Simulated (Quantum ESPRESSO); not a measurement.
# Cu3N: valence-band photoemission, part 3 of 20

What would valence photoemission of Cu3N look like, and what sets its shape?

Quantum ESPRESSO 7.5; DFT, PBEsol, plane waves, ultrasoft GBRV pseudopotentials, scalar-relativistic (the session's first sound run).

So far. Step 2 (The base run: self-consistent run): The run ends at a pressure of -4.01 GPa.

The database entry behind the starting cell differs from later determinations by our own check (0.1 to 0.3 % short, probably kX units), so it need not match the best structure at ambient conditions.

**4. Projected DOS and spectra**

projwfc.x splits the states by atom and shell, which the spectra need, since each shell has its own cross section.

Contents of projwfc.in:

```
&projwfc
  prefix = 'pes'
  outdir = './tmp'
  filpdos = 'pes'
  ngauss = 0
  degauss = 0.00735
  DeltaE = 0.05
  Emin = -19.27
  Emax = 22.73
/
```

On the command line:

```console
$ OMP_NUM_THREADS=1 mpirun -n 4 projwfc.x -nk 4 -in projwfc.in > projwfc.out
```

The program printed:

```text
[banner, memory and clock lines left out]
Program PROJWFC v.7.5 starts

          URL

     ./tmp/pes.save/

     IMPORTANT: XC functional enforced from input :
     Exchange-correlation= PBESOL
                           (   1   4  10   8   0   0   0)
     Any further DFT definition will be discarded
     Please, verify this is what you really want

     G-vector sticks info

     Check: negative core charge=   -0.000001

     Gaussian broadening (read from input): ngauss,degauss=   0    0.007350

     Calling projwave ....

  Problem Sizes
  natomwfc =           43
  nbnd     =           44
  nkstot   =          252
  npwx     =         1622
  nkb      =           62

     Atomic states used for projection
     (read from pseudopotential files):

     state #   1: atom   1 (Cu ), wfc  1 (l=0 m= 1)
     state #   2: atom   1 (Cu ), wfc  2 (l=1 m= 1)
     state #   3: atom   1 (Cu ), wfc  2 (l=1 m= 2)
     state #   4: atom   1 (Cu ), wfc  2 (l=1 m= 3)
     state #   5: atom   1 (Cu ), wfc  3 (l=2 m= 1)
     state #   6: atom   1 (Cu ), wfc  3 (l=2 m= 2)
     state #   7: atom   1 (Cu ), wfc  3 (l=2 m= 3)
     state #   8: atom   1 (Cu ), wfc  3 (l=2 m= 4)
     state #   9: atom   1 (Cu ), wfc  3 (l=2 m= 5)
     state #  10: atom   1 (Cu ), wfc  4 (l=0 m= 1)
     state #  11: atom   1 (Cu ), wfc  5 (l=1 m= 1)
     state #  12: atom   1 (Cu ), wfc  5 (l=1 m= 2)
     state #  13: atom   1 (Cu ), wfc  5 (l=1 m= 3)
     state #  14: atom   2 (Cu1), wfc  1 (l=0 m= 1)
     state #  15: atom   2 (Cu1), wfc  2 (l=1 m= 1)
     state #  16: atom   2 (Cu1), wfc  2 (l=1 m= 2)
     state #  17: atom   2 (Cu1), wfc  2 (l=1 m= 3)
     state #  18: atom   2 (Cu1), wfc  3 (l=2 m= 1)
     state #  19: atom   2 (Cu1), wfc  3 (l=2 m= 2)
     state #  20: atom   2 (Cu1), wfc  3 (l=2 m= 3)
     state #  21: atom   2 (Cu1), wfc  3 (l=2 m= 4)
     state #  22: atom   2 (Cu1), wfc  3 (l=2 m= 5)
     state #  23: atom   2 (Cu1), wfc  4 (l=0 m= 1)
     state #  24: atom   2 (Cu1), wfc  5 (l=1 m= 1)
     state #  25: atom   2 (Cu1), wfc  5 (l=1 m= 2)
     state #  26: atom   2 (Cu1), wfc  5 (l=1 m= 3)
     state #  27: atom   3 (Cu ), wfc  1 (l=0 m= 1)
     state #  28: atom   3 (Cu ), wfc  2 (l=1 m= 1)
     state #  29: atom   3 (Cu ), wfc  2 (l=1 m= 2)
     state #  30: atom   3 (Cu ), wfc  2 (l=1 m= 3)
     state #  31: atom   3 (Cu ), wfc  3 (l=2 m= 1)
     state #  32: atom   3 (Cu ), wfc  3 (l=2 m= 2)
     state #  33: atom   3 (Cu ), wfc  3 (l=2 m= 3)
     state #  34: atom   3 (Cu ), wfc  3 (l=2 m= 4)
     state #  35: atom   3 (Cu ), wfc  3 (l=2 m= 5)
     state #  36: atom   3 (Cu ), wfc  4 (l=0 m= 1)
     state #  37: atom   3 (Cu ), wfc  5 (l=1 m= 1)
     state #  38: atom   3 (Cu ), wfc  5 (l=1 m= 2)
     state #  39: atom   3 (Cu ), wfc  5 (l=1 m= 3)
     state #  40: atom   4 (N  ), wfc  1 (l=0 m= 1)
     state #  41: atom   4 (N  ), wfc  2 (l=1 m= 1)
     state #  42: atom   4 (N  ), wfc  2 (l=1 m= 2)
     state #  43: atom   4 (N  ), wfc  2 (l=1 m= 3)

 k =   0.0000000000  0.0000000000  0.0000000000
==== e(   1) =  -101.58806 eV ====
     psi = 0.345*[#   1]+0.345*[#  27]+0.302*[#  14]+0.002*[#  23]+0.002*[#  10]
          +0.002*[#  36]+0.002*[#  40]
    |psi|^2 = 1.000
==== e(   2) =  -101.58127 eV ====
     psi = 0.499*[#   1]+0.499*[#  27]
    |psi|^2 = 1.000
==== e(   3) =  -101.58095 eV ====
     psi = 0.694*[#  14]+0.152*[#   1]+0.152*[#  27]
    |psi|^2 = 1.000
==== e(   4) =   -59.33015 eV ====
     psi = 0.494*[#   2]+0.494*[#  29]+0.002*[#  41]+0.002*[#  42]+0.001*[#   3]
          +0.001*[#  15]+0.001*[#  16]+0.001*[#  28]
    |psi|^2 = 1.000
==== e(   5) =   -59.33015 eV ====
     psi = 0.494*[#   2]+0.494*[#  29]+0.002*[#  41]+0.002*[#  42]+0.001*[#   3]
          +0.001*[#  15]+0.001*[#  16]+0.001*[#  28]
    |psi|^2 = 1.000
==== e(   6) =   -59.32971 eV ====
     psi = 0.989*[#  17]+0.004*[#  43]+0.003*[#   4]+0.003*[#  30]
    |psi|^2 = 1.000
==== e(   7) =   -59.05168 eV ====
     psi = 0.496*[#   4]+0.496*[#  30]+0.006*[#  17]+0.002*[#  26]
    |psi|^2 = 1.000
==== e(   8) =   -59.05147 eV ====
     psi = 0.278*[#   3]+0.278*[#  28]+0.217*[#  15]+0.217*[#  16]+0.003*[#   2]
          +0.003*[#  29]
    |psi|^2 = 1.000
==== e(   9) =   -59.05147 eV ====
     psi = 0.278*[#   3]+0.278*[#  28]+0.217*[#  15]+0.217*[#  16]+0.003*[#   2]
          +0.003*[#  29]
    |psi|^2 = 1.000
==== e(  10) =   -59.04806 eV ====
     psi = 0.500*[#   4]+0.500*[#  30]
    |psi|^2 = 1.000
==== e(  11) =   -59.04782 eV ====
     psi = 0.280*[#  15]+0.280*[#  16]+0.219*[#   3]+0.219*[#  28]
    |psi|^2 = 1.000
==== e(  12) =   -59.04782 eV ====
     psi = 0.280*[#  15]+0.280*[#  16]+0.219*[#   3]+0.219*[#  28]
    |psi|^2 = 1.000
==== e(  13) =    -6.23816 eV ====
     psi = 0.664*[#  40]+0.079*[#  10]+0.079*[#  23]+0.079*[#  36]+0.030*[#   5]
          +0.023*[#  21]+0.023*[#  34]+0.008*[#  18]+0.008*[#  31]+0.002*[#   1]
          +0.002*[#  14]+0.002*[#  27]
    |psi|^2 = 0.999
==== e(  14) =     5.33791 eV ====
     psi = 0.186*[#  10]+0.186*[#  23]+0.186*[#  36]+0.123*[#   5]+0.092*[#  21]
          +0.092*[#  34]+0.049*[#  40]+0.031*[#  18]+0.031*[#  31]
    |psi|^2 = 0.978
==== e(  15) =     5.76570 eV ====
     psi = 0.351*[#  41]+0.351*[#  42]+0.098*[#  11]+0.098*[#  38]+0.024*[#  12]
          +0.024*[#  24]+0.024*[#  25]+0.024*[#  37]+0.002*[#   2]+0.002*[#  29]

    |psi|^2 = 0.999
==== e(  16) =     5.76570 eV ====
     psi = 0.351*[#  41]+0.351*[#  42]+0.098*[#  11]+0.098*[#  38]+0.024*[#  12]
          +0.024*[#  24]+0.024*[#  25]+0.024*[#  37]+0.002*[#   2]+0.002*[#  29]

    |psi|^2 = 0.999
[...]
psi = 0.701*[#  43]+0.195*[#  26]+0.049*[#  13]+0.049*[#  39]+0.004*[#  17]

[...]
psi = 0.446*[#   6]+0.446*[#  32]+0.073*[#  19]
[...]
psi = 0.223*[#   7]+0.223*[#  20]+0.223*[#  22]+0.223*[#  35]+0.037*[#   9]
          +0.037*[#  33]
[...]
psi = 0.223*[#   7]+0.223*[#  20]+0.223*[#  22]+0.223*[#  35]+0.037*[#   9]
          +0.037*[#  33]
[...]
psi = 0.427*[#   8]+0.372*[#  31]+0.062*[#  34]+0.050*[#  23]+0.024*[#  21]
          +0.013*[#  10]+0.013*[#  36]+0.008*[#   5]+0.008*[#  18]
[...]
psi = 0.427*[#  18]+0.142*[#   8]+0.142*[#  21]+0.103*[#  34]+0.062*[#  31]
          +0.038*[#  10]+0.038*[#  36]+0.024*[#   5]
[...]
psi = 0.471*[#   5]+0.302*[#  34]+0.177*[#  31]+0.024*[#  18]+0.008*[#   8]
          +0.008*[#  21]
[...]
psi = 0.471*[#  21]+0.177*[#  34]+0.157*[#   5]+0.157*[#  18]+0.024*[#   8]
          +0.004*[#  31]
[...]
+0.019*[#  35]
[...]
+0.003*[#  25]+0.003*[#  37]+0.002*[#   8]
[...]
+0.008*[#  34]+0.004*[#  21]
[...]
k =   0.0000000000  0.0000000000  0.3000000000
[...]
+0.002*[#  12]+0.001*[#  24]+0.001*[#  25]+0.002*[#  37]
[...]
psi = 0.570*[#  14]+0.214*[#   1]+0.214*[#  27]
[...]
psi = 0.498*[#   2]+0.498*[#  29]
[...]
psi = 0.500*[#   4]+0.500*[#  30]
[...]
+0.006*[#  31]+0.003*[#  14]+0.002*[#   1]+0.002*[#  27]
[...]
+0.003*[#   1]+0.003*[#  27]+0.002*[#  18]+0.002*[#  23]
[...]
+0.001*[#   2]+0.001*[#  29]
[...]
+0.006*[#  35]+0.005*[#  43]
[...]
+0.007*[#  34]+0.003*[#  21]
[...]
k =   0.0000000000  0.0000000000  0.4000000000
[...]
psi = 0.553*[#  14]+0.223*[#   1]+0.223*[#  27]
[...]
psi = 0.499*[#   2]+0.499*[#  29]
[...]
psi = 0.499*[#   4]+0.499*[#  30]+0.002*[#  17]
[...]
psi = 0.499*[#   4]+0.499*[#  30]+0.002*[#  17]
[...]
+0.002*[#  40]+0.001*[#  21]
[...]
psi = 0.764*[#  19]+0.112*[#   6]+0.112*[#  32]
[...]
k =   0.0000000000  0.0000000000 -0.5000000000
[...]
psi = 0.548*[#  14]+0.225*[#   1]+0.225*[#  27]
[...]
psi = 0.499*[#   2]+0.499*[#  29]
[...]
psi = 0.500*[#   3]+0.500*[#  28]
[...]
psi = 0.500*[#   4]+0.500*[#  30]
[...]
psi = 0.494*[#   9]+0.494*[#  33]
[...]
psi = 0.747*[#  19]+0.122*[#   6]+0.122*[#  32]
[...]
k =   0.0000000000  0.1000000000  0.1000000000
[...]
psi = 0.479*[#   1]+0.479*[#  27]+0.039*[#  14]
[...]
psi = 0.660*[#  14]+0.168*[#   1]+0.168*[#  27]
[...]
k =   0.0000000000  0.1000000000  0.2000000000
[...]
psi = 0.448*[#   1]+0.448*[#  27]+0.097*[#  14]
[...]
psi = 0.591*[#  14]+0.203*[#   1]+0.203*[#  27]
[...]
k =   0.0000000000  0.1000000000  0.3000000000
[...]
psi = 0.564*[#  14]+0.217*[#   1]+0.217*[#  27]
[...]
k =   0.0000000000  0.1000000000  0.4000000000
[...]
psi = 0.554*[#  14]+0.222*[#   1]+0.222*[#  27]
[...]
+0.003*[#  40]+0.003*[#   5]+0.002*[#  17]
[...]
+0.004
[... cut ...]
6]+0.118*[#  24]+0.118*[#  25]+0.104*[#  10]+0.104*[#  36]
[...]
+0.001*[#  20]+0.001*[#  22]
[...]
+0.002*[#  35]+0.002*[#  21]
[...]
k =  -0.5000000000  0.2000000000 -0.5000000000
[...]
psi = 0.499*[#   2]+0.499*[#  29]
[...]
psi = 0.254*[#   4]+0.254*[#  30]+0.246*[#  15]+0.246*[#  16]
[...]
psi = 0.254*[#   4]+0.254*[#  30]+0.246*[#  15]+0.246*[#  16]
[...]
psi = 0.254*[#  15]+0.254*[#  16]+0.246*[#   4]+0.246*[#  30]
[...]
psi = 0.254*[#  15]+0.254*[#  16]+0.246*[#   4]+0.246*[#  30]
[...]
psi = 0.499*[#   3]+0.499*[#  28]
[...]
+0.004*[#  36]+0.001*[#  34]
[...]
+0.004*[#  36]+0.001*[#  34]
[...]
psi = 0.497*[#   9]+0.497*[#  33]
[...]
+0.001*[#  28]+0.001*[#  33]
[...]
+0.030*[#  11]+0.030*[#  38]+0.014*[#  18]
[...]
+0.003*[#  20]+0.003*[#  22]+0.002*[#   1]+0.002*[#  27]
[...]
+0.003*[#  20]+0.003*[#  22]+0.002*[#   1]+0.002*[#  27]
[...]
psi = 0.004*[#   9]+0.004*[#  33]
[...]
psi = 0.463*[#  11]+0.463*[#  38]+0.005*[#  18]+0.002*[#  21]
[...]
k =   0.3000000000  0.4000000000  0.3000000000
[...]
psi = 0.495*[#   1]+0.495*[#  27]+0.002*[#  41]+0.002*[#  42]
[...]
+0.001*[#  38]+0.001*[#  40]
[...]
psi = 0.498*[#   2]+0.498*[#  29]
[...]
psi = 0.647*[#  17]+0.175*[#   2]+0.175*[#  29]
[...]
+0.008*[#  28]
[...]
psi = 0.253*[#  15]+0.253*[#  16]+0.246*[#   4]+0.246*[#  30]
[...]
+0.003*[#  16]
[...]
+0.003*[#  16]
[...]
psi = 0.263*[#  15]+0.263*[#  16]+0.236*[#   4]+0.236*[#  30]
[...]
+0.007*[#  28]
[...]
+0.002*[#  42]+0.001*[#   2]+0.001*[#  29]
[...]
+0.001*[#  40]
[...]
+0.002*[#  24]+0.002*[#  25]+0.002*[#   1]+0.002*[#  27]
[...]
+0.008*[#  10]+0.008*[#  36]+0.001*[#  26]+0.001*[#   8]
[...]
+0.002*[#  13]+0.002*[#  39]+0.002*[#  43]
[...]
+0.005*[#  39]+0.004*[#  43]+0.001*[#   5]+0.001*[#  19]
[...]
+0.001*[#  25]+0.001*[#  41]+0.001*[#  42]
[...]
+0.002*[#  33]+0.001*[#  31]+0.001*[#  19]
[...]
+0.001*[#  12]+0.001*[#  37]+0.001*[#  41]+0.001*[#  42]
[...]
+0.001*[#  11]+0.001*[#  38]
[...]
+0.002*[#   5]+0.001*[#  23]+0.001*[#  26]
[...]
==== e(  25) =     8.08184 eV ====
     psi = 0.278*[#  18]+0.147*[#   9]+0.147*[#  33]+0.093*[#  21]+0.065*[#   7]
[...]
+0.003*[#   6]+0.003*[#  32]+0.002*[#  10]+0.002*[#  36]
    |psi|^2 = 0.994
==== e(  26) =     8.39977 eV ====
     psi = 0.647*[#  19]+0.059*[#   9]+0.059*[#  33]+0.033*[#   6]+0.033*[#  32]
[...]
+0.001*[#  40]
    |psi|^2 = 0.992
==== e(  27) =     8.48246 eV ====
     psi = 0.330*[#   9]+0.330*[#  33]+0.079*[#  18]+0.076*[#   7]+0.076*[#  35]
[...]
+0.001*[#  24]+0.001*[#  25]
    |psi|^2 = 0.994
==== e(  28) =     8.69549 eV ====
     psi = 0.112*[#   7]+0.112*[#  35]+0.112*[#   9]+0.112*[#  33]+0.083*[#  20]
[...]
+0.006*[#  31]+0.004*[#  40]+0.001*[#   5]
    |psi|^2 = 0.992
==== e(  29) =     8.79247 eV ====
     psi = 0.210*[#   8]+0.159*[#  31]+0.114*[#   6]+0.114*[#  32]+0.092*[#  20]
[...]
+0.021*[#  21]
    |psi|^2 = 0.997
==== e(  30) =     9.78026 eV ====
     psi = 0.148*[#  20]+0.148*[#  22]+0.075*[#   7]+0.075*[#  35]+0.067*[#  34]
[...]
+0.002*[#  19]+0.002*[#  24]+0.002*[#  25]+0.001*[#  40]
    |psi|^2 = 0.997
==== e(  31) =    10.26542 eV ====
     psi = 0.113*[#   6]+0.113*[#  32]+0.104*[#   5]+0.099*[#  20]+0.099*[#  22]
          +0.085*[#  41]+0.085*[#  42]+0.070*[#  34]+0.045*[#  10]+0.045*[#  36]
          +0.035*[#  31]+0.013*[#  24]+0.013*[#  25]+0.011*[#  18]+0.010*[#  11]
          +0.010*[#  38]+0.008*[#   7]+0.008*[#  35]+0.006*[#  13]+0.006*[#  39]
          +0.005*[#  12]+0.005*[#  37]+0.004*[#  21]+0.002*[#   9]+0.002*[#  33]

    |psi|^2 = 0.997
==== e(  32) =    12.94796 eV ====
     psi = 0.172*[#  43]+0.131*[#  24]+0.131*[#  25]+0.118*[#  13]+0.118*[#  39]
          +0.093*[#  21]+0.034*[#   7]+0.034*[#  35]+0.031*[#  18]+0.017*[#  41]
          +0.017*[#  42]+0.016*[#  23]+0.012*[#   9]+0.012*[#  33]+0.011*[#   5]
          +0.011*[#  34]+0.005*[#  20]+0.005*[#  22]+0.003*[#  12]+0.003*[#  37]
          +0.002*[#  19]+0.002*[#  10]+0.002*[#  36]+0.002*[#  40]+0.001*[#   6]
          +0.001*[#  32]
    |psi|^2 = 0.986
==== e(  33) =    13.1
```

The job ended after 3.2 s (4 MPI ranks of Intel Xeon Platinum 8488C (Sapphire Rapids), shared host; 13 s of CPU time).

Numbers from this step:

- zero of energy: valence-band maximum
- gap from the DOS mesh: 0.108 eV
- share of occupied states in no projected shell: 0.0083 of the occupied states in the window

The DOS has structure finer than the step of the table below, so its rows give means over 2 eV, whole bins alone (the curve runs from -18.6 to 12.1 eV). Peaks (eV: height): total -7.6: 5.06, -3.2: 17.7, -2.2: 17.9, -1.1: 5.38; Cu 3d -3.2: 15.9, -2.2: 17.4, -1.1: 4.03; N 2p -7.6: 2.58, -7.1: 1.89, -6.4: 1.41, -5.8: 1.34; Cu 4p 4.4: 1.27, 7.0: 1.33, 7.7: 1.58, 8.2: 1.26; Cu 4s -7.6: 0.710, 5.0: 0.600, 7.0: 1.40, 7.7: 1.39.

DOS against E, zero at the valence-band maximum; means over each step; values in states/eV/cell:

| E (eV) | total | Cu 3d | N 2p | Cu 4p | Cu 4s | N 2s |
| --- | --- | --- | --- | --- | --- | --- |
| -16 | 0.998 | 0.0515 | 0.00265 | 0.257 | 0.0857 | 0.601 |
| -14 | 0 | 0 | 0 | 0 | 0 | 0 |
| -12 | 0 | 0 | 0 | 0 | 0 | 0 |
| -10 | 0 | 0 | 0 | 0 | 0 | 0 |
| -8 | 1.39 | 0.362 | 0.705 | 0.130 | 0.183 | 0.00323 |
| -6 | 1.61 | 0.407 | 0.829 | 0.279 | 0.0882 | 0.00726 |
| -4 | 5.16 | 4.38 | 0.0550 | 0.383 | 0.245 | 0.00791 |
| -2 | 9.05 | 8.37 | 0.196 | 0.305 | 0.110 | 0.00511 |
| 0 | 0.897 | 0.552 | 0.149 | 0.139 | 0.0538 | 5.3e-4 |
| 2 | 1.28 | 0.335 | 0.168 | 0.504 | 0.143 | 0.116 |
| 4 | 1.55 | 0.220 | 0.282 | 0.696 | 0.268 | 0.0547 |
| 6 | 1.29 | 0.0571 | 0.113 | 0.563 | 0.443 | 0.0511 |
| 8 | 1.93 | 0.0884 | 0.160 | 0.932 | 0.522 | 0.0122 |
| 10 | 1.21 | 0.0263 | 0.0341 | 0.692 | 0.145 | 0.00898 |

Sums over each group's atoms; a table of it gives point samples, which can step over narrow peaks. DOS of the group against E, zero at the valence-band maximum; values in states/eV:

| E (eV) | Cu1: Cu 3d | N4: N 2p | Cu1: Cu 4p | Cu1: Cu 4s | N4: N 2s |
| --- | --- | --- | --- | --- | --- |
| -18 | 0 | 0 | 0 | 0 | 0 |
| -16 | 0.0630 | 0.00442 | 0.560 | 0.0848 | 1.02 |
| -14 | 0 | 0 | 0 | 0 | 0 |
| -12 | 0 | 0 | 0 | 0 | 0 |
| -10 | 0 | 0 | 0 | 0 | 0 |
| -8 | 0.116 | 0.188 | 0.0115 | 0.0552 | 1.5e-5 |
| -6 | 0.663 | 1.16 | 0.399 | 0.0531 | 0.00539 |
| -4 | 1.05 | 0.0127 | 0.238 | 0.240 | 0.0119 |
| -2 | 9.74 | 0.0546 | 0.206 | 0.0654 | 0.00467 |
| 0 | 0.134 | 0.0374 | 0.0329 | 0.0282 | 7.5e-5 |
| 2 | 0.445 | 0.186 | 0.590 | 0.187 | 0.162 |
| 4 | 0.0844 | 0.133 | 0.407 | 0.215 | 0.0123 |
| 6 | 0.0517 | 0.108 | 0.488 | 0.355 | 0.0878 |
| 8 | 0.105 | 0.206 | 0.913 | 0.558 | 0.00763 |
| 10 | 0.0326 | 0.0400 | 0.805 | 0.149 | 0.00831 |
| 12 | 0.0190 | 0.0206 | 0.668 | 0.127 | 0.0299 |

This run's widths, added to any smearing of the DOS itself: Gaussian 0.1 eV, Lorentzian 0.05 eV plus 0.05 an eV of depth. Table of intensity by binding energy, zero at the valence-band maximum; values in % of the maximum within 13 eV:

| binding energy (eV) | 21.2 eV | 150 eV | 600 eV | 1486.7 eV | 8047.8 eV |
| --- | --- | --- | --- | --- | --- |
| -1 | 0.851 | 0.472 | 0.469 | 0.479 | 0.622 |
| 0 | 5.67 | 2.11 | 2.09 | 2.20 | 4.71 |
| 1 | 54.8 | 21.9 | 21.6 | 22.2 | 35.0 |
| 2 | 67.4 | 65.8 | 65.8 | 65.9 | 57.3 |
| 3 | 75.3 | 75.0 | 75.1 | 75.8 | 78.3 |
| 4 | 16.9 | 13.5 | 13.7 | 14.4 | 30.2 |
| 5 | 17.0 | 2.78 | 2.65 | 2.93 | 8.85 |
| 6 | 71.2 | 5.52 | 4.78 | 5.15 | 12.3 |
| 7 | 71.3 | 5.06 | 4.37 | 5.10 | 22.9 |
| 8 | 38.0 | 2.90 | 2.54 | 2.98 | 14.5 |
| 9 | 4.20 | 0.436 | 0.399 | 0.459 | 1.74 |
| 10 | 1.68 | 0.229 | 0.217 | 0.255 | 0.884 |
| 11 | 0.936 | 0.161 | 0.157 | 0.195 | 0.714 |
| 12 | - | 0.134 | 0.136 | 0.185 | 0.773 |
| 13 | - | 0.134 | 0.142 | 0.220 | 1.08 |
| 14 | - | 0.179 | 0.200 | 0.356 | 1.99 |
| 15 | - | 0.425 | 0.498 | 0.990 | 6.00 |
| 16 | - | 2.18 | 2.61 | 5.39 | 33.7 |
| 17 | - | 1.14 | 1.34 | 2.75 | 18.0 |
| 18 | - | 0.247 | 0.288 | 0.566 | 3.55 |

Maxima picked by a test of local sharpness, so broad peaks and shoulders can be missing; peaks within 0.45 eV of a curve's cut are left out. Valence peaks, by row:

| photon energy (eV) | binding energy (eV) | height (% of the maximum within 13 eV) | main shell | its share (%) |
| --- | --- | --- | --- | --- |
| 21.2 | 7.599 | 89.3 | N 2p | 94.16 |
| 21.2 | 7.149 | 78.74 | N 2p | 94.08 |
| 21.2 | 6.399 | 73.51 | N 2p | 93.84 |
| 21.2 | 5.899 | 72.5 | N 2p | 93.35 |
| 21.2 | 3.249 | 89.97 | Cu 3d | 90.33 |
| 21.2 | 2.299 | 100 | Cu 3d | 93.89 |
| 21.2 | 1.199 | 64.06 | N 2p | 59.22 |
| 150 | 7.599 | 6.358 | Cu 3d | 76.11 |
| 150 | 3.249 | 86.69 | Cu 3d | 99.69 |
| 150 | 2.299 | 100 | Cu 3d | 99.85 |
| 150 | 1.199 | 27.71 | Cu 3d | 97.33 |
| 600 | 7.599 | 5.509 | Cu 3d | 87.81 |
| 600 | 3.249 | 86.92 | Cu 3d | 99.39 |
| 600 | 2.299 | 100 | Cu 3d | 99.82 |
| 600 | 1.199 | 27.41 | Cu 3d | 98.38 |
| 1487 | 16.3 | 6.329 | N 2s | 83.72 |
| 1487 | 7.599 | 6.541 | Cu 3d | 73.66 |
| 1487 | 3.249 | 88.04 | Cu 3d | 97.74 |
| 1487 | 2.299 | 100 | Cu 3d | 99.42 |
| 1487 | 1.199 | 28.14 | Cu 3d | 95.45 |
| 8048 | 16.3 | 40.26 | N 2s | 76.25 |
| 8048 | 7.599 | 33.35 | Cu 4s | 85 |
| 8048 | 6.449 | 18.03 | Cu 4s | 72.52 |
| 8048 | 3.249 | 100 | Cu 3d | 66.23 |
| 8048 | 2.449 | 83.6 | Cu 3d | 88.06 |
| 8048 | 2.299 | 84.48 | Cu 3d | 90.59 |
| 8048 | 1.149 | 42.72 | Cu 4s | 48.16 |
| 8048 | 0.4487 | 16.02 | Cu 4s | 60.15 |

The intensity has structure finer than the step of the table below, so its rows give means over 1 eV, whole bins alone (the curve runs from -18.6 to 1.38 eV). Peaks (eV: height): Cu L-alpha -2.5: 99.8; N K -7.5: 99.5, -1.1: 44.8.

Shapes are the site's partial DOS without matrix elements, which overweights lines from ligand s bands. Intensity against emission energy less the core level's binding energy, zero at the valence-band maximum; means over each step; values in % of the unpolarised maximum:

| emission energy less the core level's binding energy (eV) | Cu L-alpha | N K |
| --- | --- | --- |
| -18 | 0.221 | 0.188 |
| -17 | 0.431 | 0.317 |
| -16 | 0.523 | 0.436 |
| -15 | 0.333 | 0.351 |
| -14 | 0.307 | 0.411 |
| -13 | 0.349 | 0.547 |
| -12 | 0.430 | 0.786 |
| -11 | 0.563 | 1.24 |
| -10 | 0.804 | 2.33 |
| -9 | 1.41 | 6.45 |
| -8 | 3.96 | 53.6 |
| -7 | 6.05 | 85.7 |
| -6 | 6.87 | 79.4 |
| -5 | 9.10 | 23.8 |
| -4 | 34.0 | 6.85 |
| -3 | 88.9 | 7.13 |
| -2 | 74.3 | 10.8 |
| -1 | 28.2 | 37.6 |
| 0 | 8.26 | 8.47 |

(Part 3 of 20 ends here.)

[Logs are printed without paths, hosts, clocks, repeated set-up lines and the standing remarks that a program may print on its own settings, such as how far it seeks lower states.]

[Hosts, paths, dates, database ids (printed as entryN), source tags and the programs' standing remarks are cut or masked in the printed files.]

[Maps of the electrostatic potential energy from the unnamed code leave out the sawtooth potential of an applied field or a dipole correction, so their vacuum need not be flat; work functions include it.]

[Peak lists hold at most the 14 tallest peaks of each spectrum; further lines can be left out.]
